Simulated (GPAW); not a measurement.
# SnSe2: what the settings do to the optical spectrum

Aim: to see which settings the spectrum of SnSe2 depends on, and what each costs.

Main program and level: GPAW 26.7.0; DFT, PBE, plane-wave PAW (GPAW data sets), scalar-relativistic, RPA, optical limit.

**1. Set-up**

It takes space group P-3m1 (No. 164, trigonal). The conventional cell has a = 3.811 Å, b = 3.811 Å, c = 6.136 Å, α = 90.00°, β = 90.00°, γ = 120.00°. Sn has 6 Se at 2.68 Å nearest. Nearest to Se lie 3 Sn at 2.68 Å. Farther neighbours and most contacts between anions are not listed.

Coordinates:

```xyz
3
Lattice="3.8110 0.0000 0.0000 -1.9055 3.3004 0.0000 0.0000 0.0000 6.1360" Properties=species:S:1:pos:R:3 pbc="T T T"
Sn    0.0000    0.0000    0.0000
Se    1.9055    1.1001    4.6081
Se    0.0000    2.2003    1.5279
```

**2. Bands for the response**

At the fixed density, many empty bands are solved on the mesh of the response, since the spectrum sums over them.

This step: DFT, PBE, plane-wave PAW (GPAW data sets), scalar-relativistic, bands at fixed density (GPAW 26.7.0).

Input file nscf.py:

```python
from ase.dft.bandgap import bandgap
from gpaw import GPAW, FermiDirac

calc = GPAW('gs.gpw').fixed_density(kpts={'size': (9, 9, 5), 'gamma': True}, nbands=75, convergence={'bands': 69},
                                    occupations=FermiDirac(0.001), txt='nscf.txt')
print('gap (eV)', bandgap(calc, output=None)[0])
print('direct gap (eV)', bandgap(calc, direct=True, output=None)[0])
print('top band over the Fermi level (eV)', min(calc.get_eigenvalues(kpt=k)[68] for k in range(len(calc.get_ibz_k_points()))) - calc.get_fermi_level())
calc.write('full.gpw', mode='all')
```

Run with:

```
$ OMP_NUM_THREADS=1 python nscf.py
```

Numbers of over 12 decimals in the logs are rounded to 6 here.

Log:

```text
Diagonalizing LCAO Hamiltonian
Converting LCAO to pw mode
convergence criteria:
- Maximum integral of absolute [eigenst]ate change: 4e-08 eV^2 / valence electron
maximum number of iterations: 150

SCF iterations
|iter     |      energy | eigst |  dens |
|iter:   1||             | +3.87 |       |
|iter:   2||             | +2.66 |       |
|iter:   3||             | +1.65 |       |
[...]
|iter:  19||             | -6.67 |       |
|iter:  20||             | -7.06 |       |
|iter:  21||             | -7.44c|       |
SCF steps: 21
  __  _  _
 | _ |_)|_||  |
 |__||  | ||/\| - 26.7.0

Versions:
  Python: 3.12.14
  ASE:    3.29.0
  Numpy:  2.5.5
  Scipy:  1.18.1
  Libxc:  7.0.0

Input parameters:
  mode=PW(ecut=500.0),
  convergence={'bands': 69},
  gpts=array([20, 20, 32]),
  kpts=MonkhorstPack(size=(9, 9, 5), gamma=True),
  maxiter=150,
  nbands=75,
  occupations=Occupations(name='fermi-dirac', width=0.001, fixmagmom=False),
  parallel={},
  xc=XC(name='PBE')

--- standard output ---
gap (eV) 0.771651
direct gap (eV) 1.105973
top band over the Fermi level (eV) 39.281393
```

The job ended after 2.8 min (1 thread of Arm Neoverse V2, shared host; peak memory 0.29 GiB).

This step gave:

```
gap on the k-mesh      : 0.7717 eV
direct gap on the mesh : 1.106 eV
```

**3. Dielectric function, RPA**

Transitions between filled and empty bands, summed over the zone, give the optical response, so mesh, band count and broadening shape it.

The induced potential is part of this response.

This step: DFT, PBE, plane-wave PAW (GPAW data sets), scalar-relativistic, RPA, optical limit (GPAW 26.7.0).

Input file df.py:

```python
from gpaw.response.df import DielectricFunction

df = DielectricFunction('full.gpw', frequencies={'type': 'nonlinear', 'domega0': 0.03, 'omega2': 8},
                        ecut=50,
                        eta=0.15,
                        nbands=69,
                        txt='df.txt')
for direction in ['x', 'z']:
    df.get_dielectric_function(xc='RPA', direction=direction, filename=f'df_{direction}.csv')
```

Run with:

```
$ OMP_NUM_THREADS=1 python df.py
```

Log:

```text
Using integrator: PointIntegrator
NonLinearFrequencyDescriptor(from 0.000 to 64.819 eV, 497 points)
Nonperiodic BCs:  [False False False]
Using integrator: PointIntegrator
NonLinearFrequencyDescriptor(from 0.000 to 64.819 eV, 497 points)
Nonperiodic BCs:  [False False False]

Calculating chi0 body with:
    Ground state adapter containing:
    Number of spins: 1
    Number of kpoints: 405
    Number of irreducible kpoints: 50
    Number of completely occupied states: 13
    Number of partially occupied states: 13

    Linear response parametrization:
    q_c: [0.0, 0.0, 0.0]
[...]
Calculating chi0 optical extensions with:
    Ground state adapter containing:
    Number of spins: 1
    Number of kpoints: 405
    Number of irreducible kpoints: 50
    Number of completely occupied states: 13
    Number of partially occupied states: 13

    Linear response parametrization:
    Number of frequency points: 497
    Planewave cutoff: 50.0
    Number of bands: 69
    Number of planewaves: 67
    Broadening (eta): 0.15
Integrating chi0 head and wings.

Symmetries of q_c:
    Direct symmetries (Uq -> q): 12
    Indirect symmetries (TUq -> q): 0
In total 12 allowed symmetries.

50 groups of equivalent kpoints. 87.654321% reduction.

Integral kind: spectral function wings
```

Elapsed: 15 s, on 1 thread; peak memory 0.34 GiB.

Numbers from this step:

```
electronic dielectric constant ε∞, mean over x, y and z (by symmetry where fewer were run) : 9.908
```

Sum at mesh points, not converged in k; values under the direct gap are tails of Lorentzian lines. Table of Im ε by photon energy; read off at these points:

| photon energy (eV) | E ∥ x | E ∥ z |
| --- | --- | --- |
| 0.000 | 0 | 0 |
| 0.250 | 0.0763 | 0.0994 |
| 0.500 | 0.167 | 0.237 |
| 0.750 | 0.299 | 0.521 |
| 1.000 | 0.563 | 1.63 |
| 1.250 | 1.45 | 1.90 |
| 1.500 | 2.65 | 3.08 |
| 1.750 | 4.50 | 8.64 |
| 1.876 | 5.29 | 9.32 |
| 2.000 | 5.00 | 8.29 |
| 2.250 | 5.19 | 5.82 |
| 2.500 | 6.18 | 5.27 |
| 2.750 | 5.13 | 3.27 |
| 3.000 | 6.39 | 2.14 |
| 3.250 | 11.2 | 1.81 |
| 3.500 | 13.3 | 1.40 |
| 3.750 | 13.7 | 1.52 |
| 3.936 | 14.2 | 1.84 |
| 4.000 | 13.9 | 2.11 |
| 4.250 | 10.8 | 2.47 |
| 4.500 | 12.0 | 3.19 |
| 4.654 | 13.1 | 3.20 |
| 4.750 | 12.6 | 3.36 |
| 5.000 | 12.4 | 6.14 |
| 5.077 | 12.5 | 6.43 |
| 5.250 | 11.3 | 5.89 |
| 5.500 | 10.9 | 5.66 |
| 5.750 | 9.15 | 5.37 |
| 6.000 | 8.46 | 5.29 |
| 6.250 | 7.85 | 5.40 |
| 6.500 | 5.90 | 4.94 |
| 6.750 | 5.51 | 4.12 |
| 7.000 | 4.70 | 4.88 |
| 7.250 | 3.54 | 4.60 |
| 7.500 | 3.01 | 3.68 |
| 7.750 | 2.86 | 4.21 |
| 8.000 | 2.81 | 3.32 |
| 8.250 | 3.30 | 3.23 |
| 8.500 | 3.74 | 3.37 |
| 8.578 | 3.85 | 3.64 |
| 8.750 | 3.39 | 5.00 |
| 9.000 | 2.79 | 6.17 |
| 9.250 | 2.61 | 6.00 |
| 9.500 | 2.97 | 5.16 |
| 9.750 | 2.46 | 5.16 |
| 10.000 | 2.19 | 4.73 |
| 10.250 | 1.91 | 4.73 |
| 10.500 | 1.61 | 4.76 |
| 10.750 | 1.69 | 4.21 |
| 11.000 | 1.52 | 3.78 |
| 11.250 | 1.47 | 3.29 |
| 11.500 | 1.42 | 3.05 |
| 11.750 | 1.16 | 2.47 |
| 12.000 | 1.05 | 2.29 |
| 12.250 | 0.954 | 2.01 |
| 12.500 | 0.979 | 1.65 |
| 12.750 | 0.956 | 1.54 |
| 13.000 | 0.912 | 1.26 |
| 13.250 | 0.873 | 1.07 |
| 13.500 | 0.880 | 1.09 |
| 13.750 | 0.852 | 1.05 |

**4. Scissors of 0.4 eV**

The gap is opened by hand; the transitions move up and the static response falls.

Changes to df.py since step 3:

```diff
@@ -6,2 +6,3 @@
                         nbands=69,
+                        eshift=0.4,
                         txt='df.txt')
```

Run with:

```
$ OMP_NUM_THREADS=1 python df.py
```

Log:

```text
Using integrator: PointIntegrator
NonLinearFrequencyDescriptor(from 0.000 to 64.819 eV, 497 points)
Nonperiodic BCs:  [False False False]
Using integrator: PointIntegrator
NonLinearFrequencyDescriptor(from 0.000 to 64.819 eV, 497 points)
Nonperiodic BCs:  [False False False]

Calculating chi0 body with:
    Ground state adapter containing:
    Number of spins: 1
    Number of kpoints: 405
    Number of irreducible kpoints: 50
    Number of completely occupied states: 13
    Number of partially occupied states: 13

    Linear response parametrization:
    q_c: [0.0, 0.0, 0.0]
[...]
Calculating chi0 optical extensions with:
    Ground state adapter containing:
    Number of spins: 1
    Number of kpoints: 405
    Number of irreducible kpoints: 50
    Number of completely occupied states: 13
    Number of partially occupied states: 13

    Linear response parametrization:
    Number of frequency points: 497
    Planewave cutoff: 50.0
    Number of bands: 69
    Number of planewaves: 67
    Broadening (eta): 0.15
Integrating chi0 head and wings.

Symmetries of q_c:
    Direct symmetries (Uq -> q): 12
    Indirect symmetries (TUq -> q): 0
In total 12 allowed symmetries.

50 groups of equivalent kpoints. 87.654321% reduction.

Integral kind: spectral function wings
```

Wall time 15 s (1 thread); peak memory 0.34 GiB.

Read-outs, printed or worked out from the files:

* electronic dielectric constant ε∞, mean over x, y and z (by symmetry where fewer were run): 9.014
* main peak of Im epsilon, first axis: 4.340 eV

The runs together, line E ∥ x. The Im ε, E ∥ x by photon energy; read off at these points:

| photon energy (eV) | base run | scissors of 0.4 eV |
| --- | --- | --- |
| 0.00 | 0 | 0 |
| 0.50 | 0.167 | 0.100 |
| 1.00 | 0.563 | 0.258 |
| 1.50 | 2.65 | 0.811 |
| 2.00 | 5.00 | 3.05 |
| 2.50 | 6.18 | 5.36 |
| 3.00 | 6.39 | 5.88 |
| 3.50 | 13.3 | 8.15 |
| 3.94 | 14.2 | 13.6 |
| 4.00 | 13.9 | 13.8 |
| 4.33 | 10.7 | 14.2 |
| 4.50 | 12.0 | 12.5 |
| 4.65 | 13.1 | 10.9 |
| 5.00 | 12.4 | 13.1 |
| 5.50 | 10.9 | 12.4 |
| 6.00 | 8.46 | 10.2 |
| 6.50 | 5.90 | 8.71 |
| 7.00 | 4.70 | 5.73 |
| 7.50 | 3.01 | 4.21 |
| 8.00 | 2.81 | 3.02 |
| 8.50 | 3.74 | 3.11 |
| 8.58 | 3.85 | 3.27 |
| 9.00 | 2.79 | 3.84 |
| 9.50 | 2.97 | 2.65 |
| 10.00 | 2.19 | 2.89 |
| 10.50 | 1.61 | 2.12 |
| 11.00 | 1.52 | 1.64 |
| 11.50 | 1.42 | 1.51 |
| 12.00 | 1.05 | 1.36 |
| 12.50 | 0.979 | 1.04 |
| 13.00 | 0.912 | 0.983 |
| 13.50 | 0.880 | 0.892 |

ε∞ goes from 9.91 to 9.01, at about the same cost with the bands' step included (this step alone took 15 s, against 15 s).

The most distinct maxima of the Im ε, E ∥ x (base run) lie at 3.94 and 4.65 eV, the highest at 3.94 eV. 

**5. Scissors of 0.8 eV**

Changes to df.py since step 4:

```diff
@@ -6,3 +6,3 @@
                         nbands=69,
-                        eshift=0.4,
+                        eshift=0.8,
                         txt='df.txt')
```

Run with:

```
$ OMP_NUM_THREADS=1 python df.py
```

Log:

```text
Using integrator: PointIntegrator
NonLinearFrequencyDescriptor(from 0.000 to 64.819 eV, 497 points)
Nonperiodic BCs:  [False False False]
Using integrator: PointIntegrator
NonLinearFrequencyDescriptor(from 0.000 to 64.819 eV, 497 points)
Nonperiodic BCs:  [False False False]

Calculating chi0 body with:
    Ground state adapter containing:
    Number of spins: 1
    Number of kpoints: 405
    Number of irreducible kpoints: 50
    Number of completely occupied states: 13
    Number of partially occupied states: 13

    Linear response parametrization:
    q_c: [0.0, 0.0, 0.0]
[...]
Calculating chi0 optical extensions with:
    Ground state adapter containing:
    Number of spins: 1
    Number of kpoints: 405
    Number of irreducible kpoints: 50
    Number of completely occupied states: 13
    Number of partially occupied states: 13

    Linear response parametrization:
    Number of frequency points: 497
    Planewave cutoff: 50.0
    Number of bands: 69
    Number of planewaves: 67
    Broadening (eta): 0.15
Integrating chi0 head and wings.

Symmetries of q_c:
    Direct symmetries (Uq -> q): 12
    Indirect symmetries (TUq -> q): 0
In total 12 allowed symmetries.

50 groups of equivalent kpoints. 87.654321% reduction.

Integral kind: spectral function wings
```

Run time: 15 s. Hardware: 1 thread; peak memory 0.34 GiB.

Read-outs, printed or worked out from the files:

* electronic dielectric constant ε∞, mean over x, y and z (by symmetry where fewer were run): 8.321
* main peak of Im epsilon, first axis: 4.738 eV

The runs together, line E ∥ x. Table of Im ε, E ∥ x by photon energy; read off at these points:

| photon energy (eV) | base run | scissors of 0.8 eV |
| --- | --- | --- |
| 0.00 | 0 | 0 |
| 0.50 | 0.167 | 0.0676 |
| 1.00 | 0.563 | 0.158 |
| 1.50 | 2.65 | 0.334 |
| 2.00 | 5.00 | 1.22 |
| 2.50 | 6.18 | 3.93 |
| 3.00 | 6.39 | 5.41 |
| 3.50 | 13.3 | 5.40 |
| 3.94 | 14.2 | 9.05 |
| 4.00 | 13.9 | 10.3 |
| 4.50 | 12.0 | 13.8 |
| 4.65 | 13.1 | 13.9 |
| 4.75 | 12.6 | 14.2 |
| 5.00 | 12.4 | 11.3 |
| 5.50 | 10.9 | 13.0 |
| 6.00 | 8.46 | 11.7 |
| 6.50 | 5.90 | 9.53 |
| 7.00 | 4.70 | 8.47 |
| 7.50 | 3.01 | 5.64 |
| 8.00 | 2.81 | 3.77 |
| 8.50 | 3.74 | 2.95 |
| 8.58 | 3.85 | 2.85 |
| 9.00 | 2.79 | 3.29 |
| 9.50 | 2.97 | 3.61 |
| 10.00 | 2.19 | 2.61 |
| 10.50 | 1.61 | 2.63 |
| 11.00 | 1.52 | 2.00 |
| 11.50 | 1.42 | 1.70 |
| 12.00 | 1.05 | 1.50 |
| 12.50 | 0.979 | 1.24 |
| 13.00 | 0.912 | 0.993 |
| 13.50 | 0.880 | 0.977 |

ε∞ goes from 9.91 to 8.32, at about the same cost with the bands' step included (this step alone took 15 s, against 15 s).

The most distinct maxima of the Im ε, E ∥ x (base run) lie at 3.94 and 4.65 eV, the highest at 3.94 eV. 

**6. Scissors of 1.2 eV**

Changes to df.py since step 5:

```diff
@@ -6,3 +6,3 @@
                         nbands=69,
-                        eshift=0.8,
+                        eshift=1.2,
                         txt='df.txt')
```

Run with:

```
$ OMP_NUM_THREADS=1 python df.py
```

Log:

```text
Using integrator: PointIntegrator
NonLinearFrequencyDescriptor(from 0.000 to 64.819 eV, 497 points)
Nonperiodic BCs:  [False False False]
Using integrator: PointIntegrator
NonLinearFrequencyDescriptor(from 0.000 to 64.819 eV, 497 points)
Nonperiodic BCs:  [False False False]

Calculating chi0 body with:
    Ground state adapter containing:
    Number of spins: 1
    Number of kpoints: 405
    Number of irreducible kpoints: 50
    Number of completely occupied states: 13
    Number of partially occupied states: 13

    Linear response parametrization:
    q_c: [0.0, 0.0, 0.0]
[...]
Calculating chi0 optical extensions with:
    Ground state adapter containing:
    Number of spins: 1
    Number of kpoints: 405
    Number of irreducible kpoints: 50
    Number of completely occupied states: 13
    Number of partially occupied states: 13

    Linear response parametrization:
    Number of frequency points: 497
    Planewave cutoff: 50.0
    Number of bands: 69
    Number of planewaves: 67
    Broadening (eta): 0.15
Integrating chi0 head and wings.

Symmetries of q_c:
    Direct symmetries (Uq -> q): 12
    Indirect symmetries (TUq -> q): 0
In total 12 allowed symmetries.

50 groups of equivalent kpoints. 87.654321% reduction.

Integral kind: spectral function wings
```

Wall time 15 s (1 thread); peak memory 0.34 GiB.

Numbers from this step:

- electronic dielectric constant ε∞, mean over x, y and z (by symmetry where fewer were run): 7.760
- main peak of Im epsilon, first axis: 5.139 eV

The runs together, line E ∥ x. Im ε, E ∥ x against photon energy; read off at these points:

| photon energy (eV) | base run | scissors of 1.2 eV |
| --- | --- | --- |
| 0.00 | 0 | 0 |
| 0.50 | 0.167 | 0.0487 |
| 1.00 | 0.563 | 0.109 |
| 1.50 | 2.65 | 0.202 |
| 2.00 | 5.00 | 0.414 |
| 2.50 | 6.18 | 1.85 |
| 3.00 | 6.39 | 5.08 |
| 3.50 | 13.3 | 5.21 |
| 3.94 | 14.2 | 5.23 |
| 4.00 | 13.9 | 5.08 |
| 4.50 | 12.0 | 11.8 |
| 4.65 | 13.1 | 12.8 |
| 5.00 | 12.4 | 13.8 |
| 5.12 | 12.2 | 14.2 |
| 5.50 | 10.9 | 10.8 |
| 6.00 | 8.46 | 12.4 |
| 6.50 | 5.90 | 11.2 |
| 7.00 | 4.70 | 8.99 |
| 7.50 | 3.01 | 7.35 |
| 8.00 | 2.81 | 5.50 |
| 8.50 | 3.74 | 3.45 |
| 8.58 | 3.85 | 3.22 |
| 9.00 | 2.79 | 2.83 |
| 9.50 | 2.97 | 3.37 |
| 10.00 | 2.19 | 3.25 |
| 10.50 | 1.61 | 2.71 |
| 11.00 | 1.52 | 2.38 |
| 11.50 | 1.42 | 1.86 |
| 12.00 | 1.05 | 1.68 |
| 12.50 | 0.979 | 1.47 |
| 13.00 | 0.912 | 1.12 |
| 13.50 | 0.880 | 0.961 |

ε∞ goes from 9.91 to 7.76, at about the same cost with the bands' step included (this step alone took 15 s, against 15 s).

[end of part 1 of 2]

[Machine, clock and banner lines and Python warnings are left out of the logs.]

[Logs are printed without paths, hosts, clocks, repeated set-up lines and the standing remarks that a program may print on its own settings, such as how far it seeks lower states.]

[Hosts, paths, dates, database ids (printed as entryN), source tags and the programs' standing remarks are cut or masked in the printed files.]
